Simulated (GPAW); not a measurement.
# Dielectric function and optical constants of Cu3N

Wanted: where Cu3N starts to absorb, how strongly, and its refractive index. The cell comes from an older database entry, whose edges can differ from later determinations, mostly by under a per cent.

Main program and level: GPAW 26.7.0; DFT, PBE, plane-wave PAW (GPAW data sets), scalar-relativistic, RPA, optical limit.

The database entry behind the starting cell differs from later determinations by our own check (0.1 to 0.3 % short, probably kX units), so it need not match the best structure at ambient conditions.

## 1. Starting point

Symmetry: Pm-3m, No. 221, cubic system. The conventional cell has a = 3.807 Å, b = 3.807 Å, c = 3.807 Å, α = 90.00°, β = 90.00°, γ = 90.00°. Nearest to Cu lie 2 N at 1.90 Å. Nearest to N lie 6 Cu at 1.90 Å. Farther neighbours and most contacts between anions are not listed.

## 2. Ground state

First the ground state: is it a metal or has it a gap?

This step: DFT, PBE, plane-wave PAW (GPAW data sets), scalar-relativistic, ground state (GPAW 26.7.0).

Input file gs.py:

```python
from ase import Atoms
from ase.dft.bandgap import bandgap
from gpaw import GPAW, PW, FermiDirac

atoms = Atoms(['Cu', 'Cu', 'Cu', 'N'],
              cell=[[3.807000000000, 0.000000000000, 0.000000000000],
                    [0.000000000000, 3.807000000000, 0.000000000000],
                    [0.000000000000, 0.000000000000, 3.807000000000]],
              scaled_positions=[[0.000000000000, 0.000000000000, 0.500000000000],
                                [0.000000000000, 0.500000000000, 0.000000000000],
                                [0.500000000000, 0.000000000000, 0.000000000000],
                                [0.000000000000, 0.000000000000, 0.000000000000]],
              pbc=[True, True, True])
atoms.calc = GPAW(mode=PW(500), xc='PBE', kpts={'size': (6, 6, 6), 'gamma': True},
                  occupations=FermiDirac(0.05), maxiter=150, txt='gs.txt')
print('energy (eV)', atoms.get_potential_energy())
print('Fermi level (eV)', atoms.calc.get_fermi_level())
print('valence electrons', atoms.calc.get_number_of_electrons())
print('gap (eV)', bandgap(atoms.calc, output=None)[0])
print('direct gap (eV)', bandgap(atoms.calc, direct=True, output=None)[0])
atoms.calc.write('gs.gpw')
```

The run is started by

```bash
> OMP_NUM_THREADS=1 python gs.py
```

Numbers of over 12 decimals in the logs are rounded to 6 here.

Output:

```text
__  _  _
 | _ |_)|_||  |
 |__||  | ||/\| - 26.7.0

Versions:
  Python: 3.12.14
  ASE:    3.29.0
  Numpy:  2.5.5
  Scipy:  1.18.1
  Libxc:  7.0.0

Input parameters:
  mode=PW(ecut=500.0),
  kpts=MonkhorstPack(size=(6, 6, 6), gamma=True),
  maxiter=150,
  occupations=Occupations(name='fermi-dirac', width=0.05, fixmagmom=False),
  xc=XC(name='PBE')

Diagonalizing LCAO Hamiltonian
Converting LCAO to pw mode
   .--------.
  /|        |
 * |        |
 | |        |
 | |        |
 Cu.--------.
 |Cu       /
 N---Cu---*

Atoms  # Å, Bohr magnetons
|   | symbol |        x |        y |        z |    initial magnetic moments |
| 0 |     Cu | 0.000000 | 0.000000 | 1.903500 | ( 0.0000,  0.0000,  0.0000) |
| 1 |     Cu | 0.000000 | 1.903500 | 0.000000 | ( 0.0000,  0.0000,  0.0000) |
| 2 |     Cu | 1.903500 | 0.000000 | 0.000000 | ( 0.0000,  0.0000,  0.0000) |
| 3 |      N | 0.000000 | 0.000000 | 0.000000 | ( 0.0000,  0.0000,  0.0000) |

Unit cell  # Å
| periodic |        x |        y |        z |  lengths |    angles |
|      yes | 3.807000 | 0.000000 | 0.000000 | 3.807000 | 90.000000 |
|      yes | 0.000000 | 3.807000 | 0.000000 | 3.807000 | 90.000000 |
|      yes | 0.000000 | 0.000000 | 3.807000 | 3.807000 | 90.000000 |

Number of symmetries: 48
Symmetry operations  # r_c * U_cc + t_c -> r_c
|    | kind |            matrix            |
|  0 |  E   |  1, 0, 0,  0, 1, 0,  0, 0, 1 |
|  1 |  σ   |  1, 0, 0,  0, 1, 0,  0, 0,-1 |
|  2 |  σ   |  1, 0, 0,  0, 0, 1,  0, 1, 0 |
|  3 |  C4  |  1, 0, 0,  0, 0, 1,  0,-1, 0 |
|  4 |  C4  |  1, 0, 0,  0, 0,-1,  0, 1, 0 |
|  5 |  σ   |  1, 0, 0,  0, 0,-1,  0,-1, 0 |
|  6 |  σ   |  1, 0, 0,  0,-1, 0,  0, 0, 1 |
|  7 |  C2  |  1, 0, 0,  0,-1, 0,  0, 0,-1 |
|  8 |  σ   |  0, 1, 0,  1, 0, 0,  0, 0, 1 |
|  9 |  C2  |  0, 1, 0,  1, 0, 0,  0, 0,-1 |
| 10 |  C3  |  0, 1, 0,  0, 0, 1,  1, 0, 0 |
| 11 |  S6  |  0, 1, 0,  0, 0, 1, -1, 0, 0 |
| 12 |  S6  |  0, 1, 0,  0, 0,-1,  1, 0, 0 |
| 13 |  C3  |  0, 1, 0,  0, 0,-1, -1, 0, 0 |
| 14 |  C4  |  0, 1, 0, -1, 0, 0,  0, 0, 1 |
| 15 |  S4  |  0, 1, 0, -1, 0, 0,  0, 0,-1 |
| 16 |  C3  |  0, 0, 1,  1, 0, 0,  0, 1, 0 |
| 17 |  S6  |  0, 0, 1,  1, 0, 0,  0,-1, 0 |
| 18 |  σ   |  0, 0, 1,  0, 1, 0,  1, 0, 0 |
| 19 |  C4  |  0, 0, 1,  0, 1, 0, -1, 0, 0 |
| 20 |  C2  |  0, 0, 1,  0,-1, 0,  1, 0, 0 |
| 21 |  S4  |  0, 0, 1,  0,-1, 0, -1, 0, 0 |
| 22 |  S6  |  0, 0, 1, -1, 0, 0,  0, 1, 0 |
| 23 |  C3  |  0, 0, 1, -1, 0, 0,  0,-1, 0 |
| 24 |  S6  |  0, 0,-1,  1, 0, 0,  0, 1, 0 |
| 25 |  C3  |  0, 0,-1,  1, 0, 0,  0,-1, 0 |
| 26 |  C4  |  0, 0,-1,  0, 1, 0,  1, 0, 0 |
| 27 |  σ   |  0, 0,-1,  0, 1, 0, -1, 0, 0 |
| 28 |  S4  |  0, 0,-1,  0,-1, 0,  1, 0, 0 |
| 29 |  C2  |  0, 0,-1,  0,-1, 0, -1, 0, 0 |
| 30 |  C3  |  0, 0,-1, -1, 0, 0,  0, 1, 0 |
| 31 |  S6  |  0, 0,-1, -1, 0, 0,  0,-1, 0 |
| 32 |  C4  |  0,-1, 0,  1, 0, 0,  0, 0, 1 |
| 33 |  S4  |  0,-1, 0,  1, 0, 0,  0, 0,-1 |
| 34 |  S6  |  0,-1, 0,  0, 0, 1,  1, 0, 0 |
| 35 |  C3  |  0,-1, 0,  0, 0, 1, -1, 0, 0 |
| 36 |  C3  |  0,-1, 0,  0, 0,-1,  1, 0, 0 |
| 37 |  S6  |  0,-1, 0,  0, 0,-1, -1, 0, 0 |
| 38 |  σ   |  0,-1, 0, -1, 0, 0,  0, 0, 1 |
| 39 |  C2  |  0,-1, 0, -1, 0, 0,  0, 0,-1 |
| 40 |  σ   | -1, 0, 0,  0, 1, 0,  0, 0, 1 |
| 41 |  C2  | -1, 0, 0,  0, 1, 0,  0, 0,-1 |
| 42 |  C2  | -1, 0, 0,  0, 0, 1,  0, 1, 0 |
| 43 |  S4  | -1, 0, 0,  0, 0, 1,  0,-1, 0 |
| 44 |  S4  | -1, 0, 0,  0, 0,-1,  0, 1, 0 |
| 45 |  C2  | -1, 0, 0,  0, 0,-1,  0,-1, 0 |
| 46 |  C2  | -1, 0, 0,  0,-1, 0,  0, 0, 1 |
| 47 |  i   | -1, 0, 0,  0,-1, 0,  0, 0,-1 |

BZ-sampling:
  Number of BZ points: 216
  Number of IBZ points: 20

  Monkhorst-Pack size: [6, 6, 6]
  Monkhorst-Pack shift: [0.083333, 0.083333, 0.083333]

K-points  # in reciprocal-cell coordinates
|     |                                coordinates |     weight |
|   0 | (  0.00000000,   0.00000000,   0.00000000) | 0.00462963 |
|   1 | (  0.16666667,   0.00000000,   0.00000000) | 0.02777778 |
|   2 | (  0.16666667,   0.16666667,   0.00000000) | 0.05555556 |
|   3 | (  0.16666667,   0.16666667,   0.16666667) | 0.03703704 |
|   4 | (  0.33333333,   0.00000000,   0.00000000) | 0.02777778 |
|   5 | (  0.33333333,   0.16666667,   0.00000000) | 0.11111111 |
|   6 | (  0.33333333,   0.16666667,   0.16666667) | 0.11111111 |
|   7 | (  0.33333333,   0.33333333,   0.00000000) | 0.05555556 |
|   8 | (  0.33333333,   0.33333333,   0.16666667) | 0.11111111 |
|   9 | (  0.33333333,   0.33333333,   0.33333333) | 0.03703704 |
| ... |                                            |            |
|  19 | (  0.50000000,   0.50000000,   0.50000000) | 0.00462963 |

Plane wave coefficients: 1418
Cutoff: 500.0 eV

Spin-components: 1 (collinear spins)
Bands:           27
Projectors:      23
Spin-degeneracy: 2
Datatype:        complex128

Parallelization:
  kpt:    1
  domain: 1
  band:   1

Density:
  Valence electrons: 38.0
  Components: 1
  Grid points: [20 20 20]
  Charge: 0.0  # |e|

Potential:
  Grid points: [20 20 20]

species:
  Cu:
    name:    Copper
    id:
    Z:       29.0
    valence: 11
    core:    18
    charge:  0.0  # [|e|]
    compensation charges:
      type: gauss
      rc: 0.33  # [Å]
      lmax: 2
    cutoffs:
      filter: 2.06  # [Å]
      core: 2.43  # [Å]
    projectors
    | kind |    occ | energy [eV] | rcut [Å] |
    |   4s |  1.000 |      -4.609 |    1.164 |
    |   4p |  0.000 |      -0.698 |    1.164 |
    |   3d | 10.000 |      -5.039 |    1.058 |
    |    s |        |      22.603 |    1.164 |
    |    p |        |      26.513 |    1.164 |
    |    d |        |      22.172 |    1.058 |

    Using partial waves for Cu as LCAO basis

  N:
    name:    Nitrogen
    id:
    Z:       7.0
    valence: 5
    core:    2
    charge:  0.0  # [|e|]
    compensation charges:
      type: gauss
      rc: 0.18  # [Å]
      lmax: 2
    cutoffs:
      filter: 1.11  # [Å]
      core: 0.96  # [Å]
    projectors
    | kind |    occ | energy [eV] | rcut [Å] |
    |   2s |  2.000 |     -18.583 |    0.603 |
    |   2p |  3.000 |      -7.089 |    0.529 |
    |    s |        |       8.629 |    0.603 |
    |    p |        |      20.123 |    0.529 |
    |    d |        |       0.000 |    0.577 |

    Using partial waves for N as LCAO basis

Reference energy: -136546.077028  # eV

eigensolver:
  PPCG
  Converge bands: occupied
  niter=2

density mixing:
  MSR1-Mixer
  Pratt-step length: 0.05
  Maximum mixing coefficient: 0.75
  Old densities: 10
  SVD Regularization: 0.005
  Good broyden scale: 1.0
  Trust region scale: 1.0
  Backstep threshold: 4.0
  History deletion threshold: 6.0
  Fourier metric: weight=20.0, sigma=0.015

occupation numbers:
  Fermi-Dirac:
    width: 0.0500  # eV

poisson solver:
  ecut: 4000.0  # eV

xc functional:
  name: PBE with 2 nearest neighbor stencil

convergence criteria:
- Maximum [total energy] change in last 3 cyles: 0.0005 eV / valence electron
- Maximum integral of absolute [dens]ity change: 0.0001 electrons / valence electron
- Maximum integral of absolute [eigenst]ate change: 4e-08 eV^2 / valence electron
maximum number of iterations: 150

SCF iterations
|iter     |      energy | eigst |  dens |
|iter:   1||  -21.893139 | +0.18 |       |
|iter:   2||  -20.079183 | -1.63 | -0.91 |
|iter:   3||  -17.616266 | -0.98 | -1.04 |
|iter:   4||  -17.550812 | -2.54 | -1.70 |
|iter:   5||  -17.517512 | -3.12 | -1.87 |
|iter:   6||  -17.514572 | -4.26 | -2.46 |
|iter:   7||  -17.514581c| -5.67 | -3.24 |
|iter:   8||  -17.514607c| -5.75 | -3.45 |
|iter:   9||  -17.514606c| -7.63c| -4.32c|

Converged in 9 steps
SCF loop duration: 8.166 s (0.907 s/step)
Energy contributions relative to reference atoms: (reference = -136546.077028)

Energy contributions:
  Kinetic:         -19.183209
  Coulomb:          12.734860
  Zero:              0.143277
  External:          0.000000
  Xc:              -11.208595
  Entropy:          -0.001879
  Spinorbit:         0.000000
  ----------------------------
  Free energy:     -17.515545
  Extrapolated:    -17.514606

dipole moment: (-25.956322, -25.956322, -25.956322)  # |e|*Ang

Fermi level: 5.644
Eigenvalues  # (at kpt = [0.000, 0.000, 0.000])
| band index |      eig [eV] | occ [0-2] |
|          0 |       -11.416 |     2.000 |
|        ... |               |           |
|         11 |         2.996 |     2.000 |
|         12 |         3.185 |     2.000 |
|         13 |         3.185 |     2.000 |
|         14 |         3.185 |     2.000 |
|         15 |         3.715 |     2.000 |
|         16 |         3.715 |     2.000 |
|         17 |         3.715 |     2.000 |
|         18 |         3.760 |     2.000 |
|         19 |         6.537 |     0.000 |
|         20 |        10.857 |     0.000 |
|         21 |        10.857 |     0.000 |
|         22 |        12.182 |     0.000 |
|         23 |        12.182 |     0.000 |
|         24 |        12.182 |     0.000 |
|         25 |        17.826 |     0.000 |
|         26 |        17.826 |     0.000 |

Gap: 0.166 eV
Transition (v -> c):
  (s=0, k=19, n=18, [0.50, 0.50, 0.50]) -> (s=0, k=16, n=19, [0.50, 0.50, 0.00])
Direct/indirect transitions are different
Direct gap: 0.715 eV
Transition at: (s=0, k=18, n=18, [0.50, 0.50, 0.33])

--- standard output ---
energy (eV) -17.514606
Fermi level (eV) 5.644497
valence electrons 38.0
gap (eV) 0.166211
direct gap (eV) 0.714874
```

Wall time 9.8 s (1 thread of Arm Neoverse V2, shared host); peak memory 0.15 GiB.

Numbers from this step:

* energy: -17.51 eV
* Fermi energy: 5.644 eV
* gap on the k-mesh: 0.1662 eV
* direct gap on the mesh: 0.7149 eV
* electrons: 38

There is a gap, 0.17 eV on this mesh (points off the mesh can give less), so no carriers' term is needed.

## 3. Bands for the response

At the fixed density, many empty bands are solved on the mesh of the response, since the spectrum sums over them.

This step: DFT, PBE, plane-wave PAW (GPAW data sets), scalar-relativistic, bands at fixed density (GPAW 26.7.0).

Input file nscf.py:

```python
from ase.dft.bandgap import bandgap
from gpaw import GPAW, FermiDirac

calc = GPAW('gs.gpw').fixed_density(kpts={'size': (8, 8, 8), 'gamma': True}, nbands=53, convergence={'bands': 47},
                                    occupations=FermiDirac(0.001), txt='nscf.txt')
print('gap (eV)', bandgap(calc, output=None)[0])
print('direct gap (eV)', bandgap(calc, direct=True, output=None)[0])
print('top band over the Fermi level (eV)', min(calc.get_eigenvalues(kpt=k)[46] for k in range(len(calc.get_ibz_k_points()))) - calc.get_fermi_level())
calc.write('full.gpw', mode='all')
```

The run is started by

```bash
> OMP_NUM_THREADS=1 python nscf.py
```

Output:

```text
Diagonalizing LCAO Hamiltonian
Converting LCAO to pw mode
convergence criteria:
- Maximum integral of absolute [eigenst]ate change: 4e-08 eV^2 / valence electron
maximum number of iterations: 150

SCF iterations
|iter     |      energy | eigst |  dens |
|iter:   1||             | +3.10 |       |
|iter:   2||             | +1.78 |       |
|iter:   3||             | +0.64 |       |
|iter:   4||             | -0.62 |       |
|iter:   5||             | -1.57 |       |
|iter:   6||             | -2.60 |       |
|iter:   7||             | -3.44 |       |
|iter:   8||             | -4.43 |       |
|iter:   9||             | -5.22 |       |
|iter:  10||             | -6.08 |       |
|iter:  11||             | -6.77 |       |
|iter:  12||             | -7.35 |       |
|iter:  13||             | -7.91c|       |
SCF steps: 13
  __  _  _
 | _ |_)|_||  |
 |__||  | ||/\| - 26.7.0

Versions:
  Python: 3.12.14
  ASE:    3.29.0
  Numpy:  2.5.5
  Scipy:  1.18.1
  Libxc:  7.0.0

Input parameters:
  mode=PW(ecut=500.0),
  convergence={'bands': 47},
  gpts=array([20, 20, 20]),
  kpts=MonkhorstPack(size=(8, 8, 8), gamma=True),
  maxiter=150,
  nbands=53,
  occupations=Occupations(name='fermi-dirac', width=0.001, fixmagmom=False),
  parallel={},
  xc=XC(name='PBE')

--- standard output ---
gap (eV) 0.166211
direct gap (eV) 0.706790
top band over the Fermi level (eV) 26.920366
```

Elapsed: 35 s, on 1 thread; peak memory 0.2 GiB.

This step gave:

* direct gap on the mesh: 0.7068 eV

(Part 1 of 2 ends here.)

[Machine, clock and banner lines and Python warnings are left out of the logs.]

[Logs are printed without paths, hosts, clocks, repeated set-up lines and the standing remarks that a program may print on its own settings, such as how far it seeks lower states.]

[Hosts, paths, dates, database ids (printed as entryN), source tags and the programs' standing remarks are cut or masked in the printed files.]
